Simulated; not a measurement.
# Charge state 0 of Mg_i (void) in GaN (F-43m), part 2 of 2

Wanted: the geometry of Mg_i (void) at charge 0 in GaN (F-43m), and the states that it brings. We take a cell of 54 host atoms with 1 Mg put in.

Plane-wave PAW DFT, r2SCAN; relaxation and single points of a defect supercell.

So far: The structure; Relaxing the atoms, r2SCAN.

### Step 3. Levels and charges at this geometry

Level of this step: plane-wave PAW DFT, r2SCAN; single point of a neutral defect supercell on the structure relaxed with r2SCAN; PAW set soft_1.

This run also reports how far each state near the gap is spread.

File q0.point/input.yaml:

```yaml
crystal:
  checkpoint: "../q0.relax.run"
  host: checkpoint
basis:
  ecutwfc: 500
  xc_grid: 2
hamiltonian:
  xc: r2scan
  pseudopotentials: { kind: paw, paw: { folder: soft_1 } }
kpoints:
  mp_grid: { grid: [2, 2, 2], shift: [0.5, 0.5, 0.5] }
scf:
  occupations: { method: fixed }
  max_iter: 100
output:
  forces: true
  eigenvalues: true
  charged_corrections:
    epsilon: 6.0
    static_epsilon: 10.56
    defect_position: [0.25, 0.25, 0.916667]
  eigenstates: { localisation: true }
  populations: true
  band_densities: [{ bands: [v1, v1] }, { bands: [c1, c1] }]
  write_density: true
  write_potential: true
  volumetric_format: npy
  elf: true
checkpoint:
  read: "../q0.relax.run"
  write: "../q0.point.run"
  compress: false
  write_wavefunctions: false
  write_every: 100000
```

Run with:

```console
dft run input.yaml --threads 4 --pin off --max-ram 15073MiB --backend cpu --events-out ev --progress --plain --runs-dir out
```

Numbers of over 12 decimals in the logs are rounded to 6 here.

The program printed:

```text
[...]
crystal.checkpoint: the structure is that of <dir>, a `relax` run, at its step 5: its result, under r2scan at a charge of 0 e; 55 atoms read, 0 with a starting moment; crystal.structure_sha256 for this input is
[...]
Crystal: 55 atoms, lattice volume = 614.353 Å³
Basis set: ecut = 500 eV, 15593 PW (Γ), exchange–correlation on 144×144×144 points (8 copies of the dense FFT grid, shifted against one another)
Bands: 303, of which v1, the nominal top of the filled ones, is band 248 counted from 1 (247 counted from 0)
Symmetry: 1 space group operations
[...]
k-points: 4 of 8 (time reversal used)
[...]
SCF iter   1: F=—  HF=-114680.574953 eV  |F-HF|=—  |Δ(HF+E_count)|=         —  Δρ=2.04e-6  dr2=3.57e-8  dr2_τ=5.84e-10  ethr=2.28e-11  ⟨swp⟩=3.0  Hψ=2987  notcnv=0
[...]
SCF iter   2: F=-114680.574953 eV  HF=-114680.574953 eV  |F-HF|=5.53e-10  |Δ(HF+E_count)|=   3.17e-9  Δρ=1.36e-6  dr2=1.69e-8  dr2_τ=2.39e-10  ethr=7.21e-12  ⟨swp⟩=6.0  Hψ=6188  notcnv=0
SCF 1 converged in 2 iterations: F = -114680.574953 eV  dr2 = 1.69e-8
[...]
SCF converged after 2 iterations
Free energy (F): -114680.574953 eV
[...]
Internal energy: -114680.574953 eV  (E = F + TS)
E sigma→0 (E₀):  -114680.574953 eV
Fermi energy:    13.389558 eV
[...]
--- Forces (eV/Å), atoms counted from 1 ---
  atom   1  Ga    -0.00062375     0.00101399     0.00110648
  atom   2  N      0.00012956     0.00060197    -0.00280214
  [... 4 atoms left out ...]
  atom   7  Ga    -0.00613062     0.00599570     0.00779558
  atom   8  N     -0.00412369     0.00068611     0.00061974
  [... 3 atoms left out ...]
  atom  12  N      0.00051573    -0.00223130     0.00051832
  [... 6 atoms left out ...]
  atom  19  Ga     0.00541787    -0.00696263     0.00788674
  atom  20  N      0.00058872    -0.00417164     0.00079235
  [... 3 atoms left out ...]
  atom  24  N     -0.00211760     0.00060006     0.00058608
  [... 4 atoms left out ...]
  atom  29  Ga     0.00308133     0.00363831    -0.00396766
  atom  30  N      0.00051183     0.00063147    -0.00429604
  [... 24 atoms left out ...]
  atom  55  Mg     0.00348856     0.00528633     0.00496180
  max |Σ_I F_I| component: 1.17e-3 eV/Å
--- Band table (eV) ---
[...]
[... further k-points left out ...]
--- Löwdin populations: 55 sites ---
  site symbol       q [e]
     0     Ga     12.1913
     1      N      5.8805
  [... 4 atoms left out ...]
     6     Ga     12.3334
     7      N      5.8799
  [... 3 atoms left out ...]
    11      N      5.8805
  [... 6 atoms left out ...]
    18     Ga     12.3334
    19      N      5.8798
  [... 3 atoms left out ...]
    23      N      5.8805
  [... 4 atoms left out ...]
    28     Ga     12.3335
    29      N      5.8798
  [... 24 atoms left out ...]
    54     Mg      8.2511
  spilling = 0.001843 (of n_electrons = 496.000000)
--- Band densities, each state counted as filled ---
  window                                       electrons  max residual (eV)  cut levels
  bands: [v1, v1]                               2.000000             1.5e-9           0
  bands: [c1, c1]                               2.000000             6.9e-5           1
```

Elapsed: 36 s, on 4 threads of AMD EPYC 7R13 (Zen 3), shared host; peak memory 4.5 GiB.

From eigenstates.tsv, first k-point; energies on the run's zero. The participation number counts the atoms that a state is spread over, of 55; bands count from 0.

```csv
spin,band,energy (eV),occupation,participation,largest share on,share
both,242,8.979,2.00,30.8,N10,0.05
both,243,9.182,2.00,35.7,N6,0.04
both,244,9.182,2.00,35.7,N50,0.04
both,245,9.654,2.00,32.7,N52,0.05
both,246,9.654,2.00,32.7,N52,0.05
both,247,12.401,2.00,51.8,Ga7,0.03
both,248,14.015,0.00,42.6,Ga19,0.05
both,249,14.015,0.00,42.6,Ga7,0.05
both,250,14.016,0.00,42.0,Ga29,0.05
both,251,14.411,0.00,49.2,Ga27,0.03
both,252,14.545,0.00,33.2,Ga29,0.08
```

Under r2SCAN at the first k-point of a 2×2×2 shifted mesh, the highest filled state is spread over 52 of 55 atoms, and the lowest empty one, 1.61 eV above it, is spread over 43 of 55 atoms.

Löwdin populations of the atoms near the centre, and their excess over far atoms of the same element, which can also hold differences between inequivalent host sites (the log counts sites from 0):

| atom | distance from the centre (Å) | electrons | excess |
| --- | --- | --- | --- |
| Mg55 | 0.00 | 8.251 | - |
| N12 | 2.19 | 5.881 | 0.070 |
| N24 | 2.19 | 5.880 | 0.070 |
| N30 | 2.19 | 5.880 | 0.069 |
| N2 | 2.19 | 5.881 | 0.070 |
| N8 | 2.19 | 5.880 | 0.069 |
| N20 | 2.19 | 5.880 | 0.069 |
| Ga29 | 2.24 | 12.334 | 0.161 |

Smooth density of the highest filled band in the ac plane at fractional y = 0.250, through the centre, with atoms of Mg within 0.45 Å of it.

Ten even steps from '0' (0.27 × 1e-3 Å⁻³) to '9' (9.11 × 1e-3 Å⁻³), each cell a mean:
```
754310002346899764211356899
632210110122468865211135788
421000000000124665210013566
410000000000001344310001355
320000022210000133310000134
321000124531000012221000012
222211235665321111111100111
122334467777764332111211112
212356789878997653211222222
111235789877899864211122222
100013577654456765210001222
100001356532113455310000122
210000124421001234310000012
211000012221000112221000011
111111111122110111111111111
112332222112221111112333222
212345554322222222112345543
321235676421222322111246765
310014688531112232110125786
520001489841001222210014798
730000269973100122210002699
852000136886311112221112578
764100025678753222122223577
765310013568996542112345788
```
Columns run along a (9.5 Å), rows up along c (9.5 Å). Atoms in or near the plane, at fractional coordinates: Mg at (0.25, 0.92).

Smooth density of the lowest empty band in the ac plane at fractional y = 0.250, through the centre, with atoms of Mg within 0.45 Å of it.

Ten steps, logarithmic in the rise over the least value, from '0' (0.02 × 1e-2 Å⁻³) to '9' (1.70 × 1e-2 Å⁻³), each cell a mean:
```
875433335567899998766789999
976543433556799999866789999
876444343444678998865568999
875334433333357888764346788
764114444332124677764113577
554334555444444566553112345
334567777556776665433344443
334678898777888876433555665
544688999988999988644566666
644678999998999998754566776
643468999988889998764356666
542146889886668898764135666
542014678875335778764003455
433234566654223566554323344
334566665444444554445555554
445677877544566665445777776
655788988754567776655788888
765689999865567777655789998
865578999875456777654579999
875357899975235666653368999
875225789886313566542247899
875323577777644454444457888
764334456667777665445678888
764333455567898887545789999
```
Columns run along a (9.5 Å), rows up along c (9.5 Å). Atoms in or near the plane, at fractional coordinates: Mg at (0.25, 0.92).

ELF in the ac plane at fractional y = 0.250, through the centre, with atoms of Mg within 0.45 Å of it. It is the smooth field of the valence electrons, not physical close to the nuclei.

Values, 13 rows by 16 columns, each cell a mean:
```
0.17 0.22 0.10 0.28 0.21 0.16 0.21 0.17 0.11 0.07 0.15 0.18 0.19 0.13 0.07 0.13
0.09 0.14 0.12 0.16 0.24 0.15 0.12 0.14 0.09 0.07 0.08 0.11 0.14 0.11 0.07 0.07
0.15 0.15 0.21 0.13 0.13 0.14 0.14 0.20 0.16 0.14 0.17 0.14 0.15 0.16 0.13 0.17
0.18 0.18 0.13 0.11 0.18 0.25 0.22 0.14 0.11 0.15 0.19 0.18 0.16 0.11 0.12 0.19
0.19 0.20 0.15 0.07 0.12 0.20 0.20 0.18 0.10 0.09 0.17 0.19 0.19 0.11 0.06 0.14
0.10 0.14 0.12 0.07 0.07 0.12 0.17 0.17 0.11 0.06 0.08 0.12 0.14 0.10 0.05 0.05
0.12 0.14 0.16 0.11 0.14 0.14 0.12 0.15 0.12 0.12 0.14 0.12 0.16 0.15 0.10 0.13
0.19 0.16 0.14 0.13 0.18 0.19 0.17 0.13 0.11 0.15 0.20 0.18 0.15 0.13 0.13 0.19
0.18 0.20 0.14 0.08 0.15 0.19 0.19 0.17 0.07 0.10 0.18 0.18 0.20 0.12 0.09 0.17
0.14 0.16 0.14 0.06 0.07 0.13 0.16 0.14 0.07 0.04 0.09 0.15 0.16 0.12 0.06 0.08
0.09 0.14 0.16 0.09 0.11 0.12 0.12 0.13 0.09 0.08 0.08 0.09 0.13 0.12 0.12 0.12
0.18 0.15 0.20 0.14 0.17 0.20 0.18 0.16 0.13 0.14 0.19 0.16 0.13 0.14 0.17 0.20
0.22 0.25 0.09 0.09 0.15 0.25 0.21 0.18 0.11 0.14 0.19 0.17 0.18 0.11 0.14 0.20
```
Columns run along a (9.5 Å), rows up along c (9.5 Å). Atoms in or near the plane, at fractional coordinates: Mg at (0.25, 0.92).

From the caveats of place-levels on the r2SCAN run of this state at a 2×2×2 shifted mesh, each cut to its opening words:

- charge 0: a band-filling correction moves a carrier to the host's band edge, which changes its energy by -1.652 eV
- charge 0: its alignment with the host at atomic sites is doubtful: the mean over the far sites moves by -0.1793 eV from their farther parts to their nearer, more than [...]

### Step 4. What came out

- charge: 0
- total moment: none, the run has no spin polarisation
- energy gained in the first finished relaxation of this state as set up: 7.25 eV, from the start as set up
- largest displacement from the places given at the start: 0.29 Å
- neighbours of Mg55: N 2.19, N 2.19, N 2.19, N 2.19, N 2.19, N 2.19, Ga 2.24, Ga 2.24, Ga 2.24, Ga 2.24 Å
- highest filled state at the first k-point: spread over 52 of 55 atoms
- lowest empty state at the first k-point: 1.61 eV above it, spread over 43 of 55 atoms

**Reading.** At charge 0 the cell relaxes by 7.25 eV from its start (a figure that depends in part on that start) in its first finished relaxation; after the last one (r2SCAN) atoms stand up to 0.29 Å from the places given at the start; at the first k-point the highest filled state is spread over 52 of 55 atoms and the lowest empty one lies 1.61 eV above it. place-levels (r2SCAN) holds charge 0 at 0 μB (lowest) and 2 μB (0.13 eV over the lowest), and puts (+1/0) at 2.17 eV (with band filling) (no change of the lowest state) above the valence top, with a gap of 2.17 eV. The energy fell by 7.253 eV from the randomly displaced start; against the sites as typed, Ga25 ends farthest off, by 0.29 Å, once the mean shift is taken out. Under r2SCAN at a 2×2×2 shifted mesh, the place-levels run that reads this state adds a band-filling term of -1.65 eV, which it does where it finds carriers beyond a band edge of the host. Keep in mind: r2SCAN makes the gap too small and tends to spread out bound carriers.

[Logs are printed without paths, hosts, clocks, repeated set-up lines and the standing remarks that a program may print on its own settings, such as how far it seeks lower states.]

[Hosts, paths, dates, database ids (printed as entryN), source tags and the programs' standing remarks are cut or masked in the printed files.]

[A defect's name tells the site on which it was built; relaxed atoms can leave that site.]

[For some hosts the program warned that the k-mesh of the response run may be too coarse for force constants and the static dielectric constant; such warnings are not shown here.]
